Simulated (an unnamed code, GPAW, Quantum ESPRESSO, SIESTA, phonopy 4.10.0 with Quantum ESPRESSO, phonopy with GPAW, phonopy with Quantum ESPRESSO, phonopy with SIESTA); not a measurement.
# CaS (Oldhamite): phonons from several programs

Wanted: supercells of CaS (Oldhamite) of one size, with several sources of forces.

Method: DFT LDA, scalar-relativistic, plane waves, JTH PAW pseudopotentials (first level), in Quantum ESPRESSO 7.5.

Most raw output is cut from this account.

The database entry behind the starting cell differs from later determinations by our own check (0.1 to 0.3 % short, probably kX units), so it need not match the best structure at ambient conditions.

## Step 1: Set-up

Symmetry: Fm-3m, No. 225, cubic system. The conventional cell has a = 5.686 Å, b = 5.686 Å, c = 5.686 Å, α = 90.00°, β = 90.00°, γ = 90.00°. Nearest to Ca lie 6 S at 2.84 Å. Nearest to S lie 6 Ca at 2.84 Å. Farther neighbours and most contacts between anions are not listed.

## Step 2: A probe with smearing

A cheap run with smearing and empty bands tells whether the crystal has a gap, which sets the smearing width and the k meshes later on.

This step: DFT LDA, scalar-relativistic, plane waves, PAW; PAW set soft_1 (unnamed code).

The input, input.yaml:

```yaml
crystal:
  lattice:
    - [-2.843, 0.0, 2.843]
    - [0.0, 2.843, 2.843]
    - [-2.843, 2.843, 0.0]
  atoms:
    - { symbol: Ca, position: [0.0, 0.0, 0.0] }
    - { symbol: S, position: [0.5, 0.5, 0.5] }
kpoints:
  mp_grid: { grid: [6, 6, 6] }
hamiltonian:
  xc: lda
  pseudopotentials: { kind: paw, paw: { folder: soft_1 }, xc_functional: pbe }
scf:
  occupations: { method: gaussian, width: 0.1 }
output:
  forces: true
  stress: true
  eigenvalues: true
```

Command:

```console
dft run input.yaml --threads 4 --pin off --max-ram 9216MiB --backend cpu --events-out ev --progress --plain --runs-dir out
```

Wall time 0.3 s (4 threads of Arm Neoverse V2, shared host); peak memory 0.26 GiB.

Numbers from this step:

```yaml
pressure: -3.852 GPa
gap_on_the_k_mesh: 2.138 eV
volume_per_atom: 22.98 Å³
```

A gap of 2.1 eV opens on this mesh, so the crystal is taken as an insulator; the start stands at -3.9 GPa.

## Step 3: Relaxing the cell, Quantum ESPRESSO LDA

A level has its own equilibrium cell, which is sought here; levels that aren't relaxed below take the first one's cell. Plane waves with JTH PAW potentials: the basis doesn't move with the atoms and converges with the cutoff.

This step: DFT LDA, scalar-relativistic, plane waves, JTH PAW pseudopotentials (Quantum ESPRESSO 7.5).

The input, relax.py:

```python
import os
import numpy as np
from ase.io import read, write
from ase.calculators.espresso import Espresso, EspressoProfile
from ase.constraints import FixSymmetry
from ase.optimize import BFGS
from ase.filters import FrechetCellFilter

def calculator(label):
    return Espresso(profile=EspressoProfile(command='mpirun -n 4 pw.x -nk 4', pseudo_dir=os.path.abspath('pseudo')), directory=label,
                    pseudopotentials={'Ca': 'Ca.upf', 'S': 'S.upf'}, kpts=(8, 8, 8),
                    input_data=dict(ecutwfc=54.0, ecutrho=270.0, occupations='smearing', smearing='gaussian', degauss=0.002, conv_thr=1e-10,
                                    mixing_beta=0.7, electron_maxstep=200, tprnfor=True, tstress=True))

atoms = read('POSCAR')
atoms.set_constraint(FixSymmetry(atoms, symprec=1e-3))
atoms.calc = calculator('relax')
opt = BFGS(FrechetCellFilter(atoms), trajectory='relax.traj')
if not opt.run(fmax=0.002, steps=80):
    raise RuntimeError('relaxation not converged')
print('cell', atoms.cell.cellpar().round(4), 'volume per atom', round(atoms.get_volume() / len(atoms), 4))
```

The input, POSCAR:

```
Ca S 
 1.0000000000000000
    -2.8430000000000000    0.0000000000000000    2.8430000000000000
     0.0000000000000000    2.8430000000000000    2.8430000000000000
    -2.8430000000000000    2.8430000000000000    0.0000000000000000
 Ca  S  
   1   1
Direct
 -0.0000000000000000  0.0000000000000000 -0.0000000000000000
  0.5000000000000000  0.5000000000000000  0.5000000000000000
```

Command:

```console
python relax.py
```

Step by step:

```
step  energy less that of the first step (eV)  volume (Å³)
   1                                   0.0000        45.96
   2                                  -0.0120        45.41
   3                                  -0.0365        42.86
   4                                  -0.0367        43.05
   5                                  -0.0367        43.04
```

```
conventional cell, symmetrised  before  after  change
                         a (Å)   5.686  5.563  -2.2 %
                         b (Å)   5.686  5.563  -2.2 %
                         c (Å)   5.686  5.563  -2.2 %
              volume (Å³/atom)   22.98  21.52  -6.4 %
```

The relaxed structure:

```cif
data_structure
_symmetry_space_group_name_H-M 'P 1'
_symmetry_Int_Tables_number 1
_cell_length_a 3.9335
_cell_length_b 3.9335
_cell_length_c 3.9335
_cell_angle_alpha 60.000
_cell_angle_beta 60.000
_cell_angle_gamma 60.000
_cell_volume 43.04
loop_
_atom_site_label
_atom_site_type_symbol
_atom_site_fract_x
_atom_site_fract_y
_atom_site_fract_z
_atom_site_occupancy
Ca1 Ca 0.00000 0.00000 0.00000 1
S2 S 0.50000 0.50000 0.50000 1
```

Numbers from this step:

```
volume per atom : 21.52 Å³
```

The cutoff is raised for this step, since the stress converges more slowly than the forces and a low one would shrink the cell.

## Step 4: Displaced cells, Quantum ESPRESSO LDA (own cell)

Moving one atom of a 2×2×2 supercell by 0.01 Å and reading all forces gives a row of force constants; symmetry keeps the number of cells small.

The input, forces.py:

```python
import os
import numpy as np
from ase.io import read, write
from ase.calculators.espresso import Espresso, EspressoProfile
from glob import glob

def calculator(label):
    return Espresso(profile=EspressoProfile(command='mpirun -n 4 pw.x -nk 4', pseudo_dir=os.path.abspath('pseudo')), directory=label,
                    pseudopotentials={'Ca': 'Ca.upf', 'S': 'S.upf'}, kpts=(4, 4, 4),
                    input_data=dict(ecutwfc=40.0, ecutrho=200.0, occupations='smearing', smearing='gaussian', degauss=0.002, conv_thr=1e-10,
                                    mixing_beta=0.7, electron_maxstep=200, tprnfor=True, tstress=False))

forces = []
for name in sorted(glob('POSCAR-*')):
    atoms = read(name, format='vasp')
    atoms.calc = calculator(name.replace('POSCAR', 'disp'))
    forces.append(atoms.get_forces())
    print(name, 'energy', round(atoms.get_potential_energy(), 6), 'eV  largest force', round(float(abs(forces[-1]).max()), 5), 'eV/A', flush=True)
np.save('forces.npy', np.array(forces))
```

The input, POSCAR:

```
Ca S 
 1.0000000000000000
    -2.7814259999999997    0.0000000000000000    2.7814259999999997
     0.0000000000000000    2.7814259999999988    2.7814260000000002
    -2.7814259999999997    2.7814259999999984    0.0000000000000000
 Ca  S  
   1   1
Direct
 -0.0000000000000000  0.0000000000000000  0.0000000000000000
  0.4999999999999999  0.5000000000000000  0.5000000000000001
```

The input, displace.py:

```python
import phonopy
from phonopy.interface.calculator import read_crystal_structure, write_supercells_with_displacements

cell, info = read_crystal_structure('POSCAR', interface_mode='vasp')
ph = phonopy.Phonopy(cell, supercell_matrix=[2, 2, 2], primitive_matrix='P')
ph.generate_displacements(distance=0.01)
write_supercells_with_displacements('vasp', ph.supercell, ph.supercells_with_displacements)
ph.save('phonopy_disp.yaml')
print(len(ph.supercells_with_displacements), 'displaced supercells of', len(ph.supercell), 'atoms')
```

Command:

```console
python displace.py
python forces.py
```

Hardware: 4 MPI ranks.

The largest force component is 0.043 eV/Å. The forces are taken at 40 Ry, well under the cutoff of the relaxation, so they carry a larger basis error.

## Step 5: Force constants by phonopy, Quantum ESPRESSO LDA (own cell)

Forces over shifts give the constants, symmetry fills in the rest, and the drift of the forces is removed so that the acoustic modes vanish at Γ. Only wavevectors that fit the supercell are exact.

The input, phonons.py:

```python
import numpy as np
import phonopy

ph = phonopy.load('phonopy_disp.yaml', produce_fc=False, is_nac=False)
f = np.load('forces.npy')
ph.forces = f - f.mean(axis=1, keepdims=True)
ph.produce_force_constants()
ph.symmetrize_force_constants()
ph.run_mesh([2, 2, 2], is_gamma_center=True)
for q, w, x in zip(ph.mesh.qpoints, ph.mesh.weights, ph.mesh.frequencies):
    print('q', np.round(q, 4), 'weight', w, 'THz', np.round(x, 3))
ph.run_mesh([15, 15, 15], is_gamma_center=True)
ph.run_thermal_properties(temperatures=[100, 300], cutoff_frequency=0.05)
for t, F, S, C in zip(*ph.thermal_properties.thermal_properties):
    print(f'T {t:.0f} K  F {F:.3f} kJ/mol  S {S:.3f} J/K/mol  Cv {C:.3f} J/K/mol')
```

Command:

```console
python phonons.py
```

Worked out from the results:

| Property | Result |
| --- | --- |
| share of modes beyond 3i cm⁻¹ on the dense interpolated mesh | 0 |
| mean frequency | 206.1 cm⁻¹ |
| Debye temperature (second moment) | 395 K |
| logarithmic mean frequency | 198 cm⁻¹ |
| lowest frequency on the path | 0 cm⁻¹ |
| highest optical zone-centre mode (no LO-TO term) | 242.9 cm⁻¹ |
| lowest optical zone-centre mode | 242.9 cm⁻¹ |
| lowest mode on the q mesh (acoustic ones at the zone centre apart) | 122.1 cm⁻¹ |
| zero-point energy per atom | 38.33 meV |
| heat capacity at 300 K | 22.91 J/(mol atoms K) |
| vibrational entropy at 300 K | 27.29 J/(mol atoms K) |

No LO-TO term; unit eigenvectors of the mass-weighted matrix. The modes at Γ (shares of kinetic energy by element, %):

```
mode  frequency (cm⁻¹)  symmetry  Ca %  S %
   1               0.0       T1u    56   44
   2               0.0       T1u    56   44
   3               0.0       T1u    56   44
   4             242.9       T1u    44   56
   5             242.9       T1u    44   56
   6             242.9       T1u    44   56
```

Displacements in mode 5 (242.9 cm⁻¹), the largest set to 1:
```
Ca1  0.00 -0.22 -0.80
S2   0.00  0.28  1.00
```

Frequencies (cm⁻¹) at each irreducible wavevector; negative means imaginary. Frequencies by wavevector:

```
q (fractions)  star  mode 1  mode 2  mode 3  mode 4  mode 5  mode 6
        0 0 0     1       0       0       0   242.9   242.9   242.9
     -0.5 0 0     4   173.5   173.5   209.3   209.3   272.2   284.6
  -0.5 -0.5 0     3   122.1   122.1     185   250.7   250.7   267.6
```

Phonopy, no LO-TO term. The phonon branches at the labelled points (cm⁻¹):

```
    point  branch 1  branch 2  branch 3  branch 4  branch 5  branch 6
        Γ         0         0         0       243       243       243
  halfway       105       105       192       229       254       254
        X       122       122       185       251       251       268
  halfway       128       143       184       246       254       268
        U       142       180       186       232       258       269
jump to K       142       180       186       232       258       269
  halfway       126       131       204       216       260       261
        Γ         0         0         0       243       243       243
  halfway       109       109       181       234       234       273
        L       174       174       209       209       272       285
  halfway       164       170       216       217       266       269
        W       168       168       196       216       265       265
  halfway       140       153       182       240       256       268
        X       122       122       185       251       251       268
```

The phonon density of states has structure finer than the step of the table below, so its rows give means over 10 cm⁻¹, whole bins alone (the curve runs from -10 to 306 cm⁻¹). Peaks (cm⁻¹: height): Ca 170.8: 0.0341, 202.6: 0.0174, 266.2: 0.0334; S 158.9: 0.0106, 206.6: 0.0292, 266.2: 0.0535.

Phonopy on the run's constants, 17x17x17 mesh, Gaussian sigma 2.3 cm-1. Table of phonon density of states by wavenumber; means over each step; values in 1/cm⁻¹/cell:

```
wavenumber (cm⁻¹)       Ca        S
                0   3.1e-5   2.5e-5
               10   4.5e-7   4.5e-7
               20   4.1e-5   3.2e-5
               30   2.7e-4   2.1e-4
               40   2.2e-4   1.8e-4
               50   8.6e-4   6.7e-4
               60   4.6e-4   3.5e-4
               70  0.00154  0.00117
               80  0.00126   9.5e-4
               90  0.00309  0.00226
              100  0.00270  0.00193
              110  0.00538  0.00370
              120  0.00912  0.00612
              130   0.0138  0.00865
              140   0.0168  0.00933
              150   0.0200  0.00938
              160   0.0305  0.00966
              170   0.0318  0.00816
              180   0.0106  0.00493
              190  0.00934  0.00677
              200   0.0134   0.0176
              210  0.00965   0.0249
              220  0.00847   0.0227
              230   0.0121   0.0238
              240   0.0158   0.0230
              250   0.0208   0.0319
              260   0.0279   0.0442
              270   0.0235   0.0314
              280  0.00935  0.00529
              290  0.00133   5.9e-4
              300        0        0
```

Harmonic thermodynamic functions per atom, summed by phonopy over a mesh off the zone centre; melting is ignored. Thermodynamic functions:

```
T (K)  F_vib (meV/atom)  S (J/mol-atom/K)  C_V (J/mol-atom/K)
    0             38.33                 0                   0
   50              38.2             1.101               3.496
  100             36.35               6.5               12.76
  200             23.21              18.4               20.68
  300              -0.7             27.29               22.91
  400            -32.61             34.01               23.77
  500            -70.73             39.37               24.18
  600            -113.9              43.8               24.41
  700            -161.3             47.57               24.55
  800            -212.3             50.86               24.64
  900            -266.6             53.76                24.7
 1000            -323.7             56.37               24.75
```

The lowest mode on the 2×2×2 mesh, acoustic ones at Γ apart, lies at 122 cm⁻¹.

## Step 6: The level's own cell, GPAW LDA

A level has its own equilibrium cell, which is sought here; levels that aren't relaxed below take the first one's cell. Plane waves don't move with the atoms and converge with the cutoff; the PAW setups add fixed atomic parts.

This step: DFT LDA, scalar-relativistic, plane waves, GPAW PAW setups (GPAW 26.7.0).

The input, relax.py:

```python
import os
import numpy as np
from ase.io import read, write
from gpaw import GPAW, PW, FermiDirac
from ase.constraints import FixSymmetry
from ase.optimize import BFGS
from ase.filters import FrechetCellFilter

def calculator(label):
    return GPAW(mode=PW(650), xc='LDA', kpts={'size': (8, 8, 8), 'gamma': True}, occupations=FermiDirac(0.01),
                convergence={'forces': 1e-4, 'density': 1e-7}, maxiter=200, txt=label + '.txt')

atoms = read('POSCAR')
atoms.set_constraint(FixSymmetry(atoms, symprec=1e-3))
atoms.calc = calculator('relax')
opt = BFGS(FrechetCellFilter(atoms), trajectory='relax.traj')
if not opt.run(fmax=0.002, steps=80):
    raise RuntimeError('relaxation not converged')
print('cell', atoms.cell.cellpar().round(4), 'volume per atom', round(atoms.get_volume() / len(atoms), 4))
```

POSCAR is that of step 4.

Command:

```console
mpirun -n 4 gpaw python relax.py
```

Relaxation path:

```
step  energy less that of the first step (eV)  volume (Å³)
   1                                   0.0000        43.04
   2                                  -0.0002        43.09
   3                                  -0.0005        43.31
```

```
conventional cell, symmetrised  before  after  change
                         a (Å)   5.563  5.575  +0.2 %
                         b (Å)   5.563  5.575  +0.2 %
                         c (Å)   5.563  5.575  +0.2 %
              volume (Å³/atom)   21.52  21.66  +0.6 %
```

The relaxed structure:

```
CELL_PARAMETERS angstrom
-2.78732 0.00000 2.78732
0.00000 2.78732 2.78732
-2.78732 2.78732 0.00000
ATOMIC_POSITIONS crystal
Ca 0.00000 0.00000 0.00000
S 0.50000 0.50000 0.50000
```

Worked out from the results:

```
volume per atom : 21.66 Å³
```

Its volume is 0.6 % above that of the first level. The cutoff is raised for this step, since the stress converges more slowly than the forces and a low one would shrink the cell.

## Step 7: Displaced cells, GPAW LDA (own cell)

The input, forces.py:

```python
import os
import numpy as np
from ase.io import read, write
from gpaw import GPAW, PW, FermiDirac
from glob import glob
from ase.parallel import parprint, world

def calculator(label):
    return GPAW(mode=PW(500), xc='LDA', kpts={'size': (4, 4, 4), 'gamma': True}, occupations=FermiDirac(0.01),
                convergence={'forces': 1e-4, 'density': 1e-7}, maxiter=200, txt=label + '.txt')

forces = []
for name in sorted(glob('POSCAR-*')):
    atoms = read(name, format='vasp')
    atoms.calc = calculator(name.replace('POSCAR', 'disp'))
    forces.append(atoms.get_forces())
    parprint(name, 'energy', round(atoms.get_potential_energy(), 6), 'eV  largest force', round(float(abs(forces[-1]).max()), 5), 'eV/A', flush=True)
if world.rank == 0:
    np.save('forces.npy', np.array(forces))
```

The input, POSCAR:

```
Ca S 
 1.0000000000000000
    -2.7873174000000014    0.0000000000000000    2.7873173999999992
     0.0000000000000000    2.7873174000000005    2.7873174000000005
    -2.7873174000000014    2.7873173999999992    0.0000000000000000
 Ca  S  
   1   1
Direct
 -0.0000000000000000  0.0000000000000000 -0.0000000000000000
  0.5000000000000000  0.5000000000000001  0.5000000000000000
```

displace.py is that of step 4.

Command:

```console
python displace.py
mpirun -n 4 gpaw python forces.py
```

Numbers from this step:

```
net force left over, by displaced cell : 0, 0 eV/Å
```

The largest force component is 0.043 eV/Å.

(Continued in part 2 of 2.)

[Host names and launcher messages were left out of these logs when they were recorded.]

[Logs are printed without paths, hosts, clocks, repeated set-up lines and the standing remarks that a program may print on its own settings, such as how far it seeks lower states.]

[Hosts, paths, dates, database ids (printed as entryN), source tags and the programs' standing remarks are cut or masked in the printed files.]
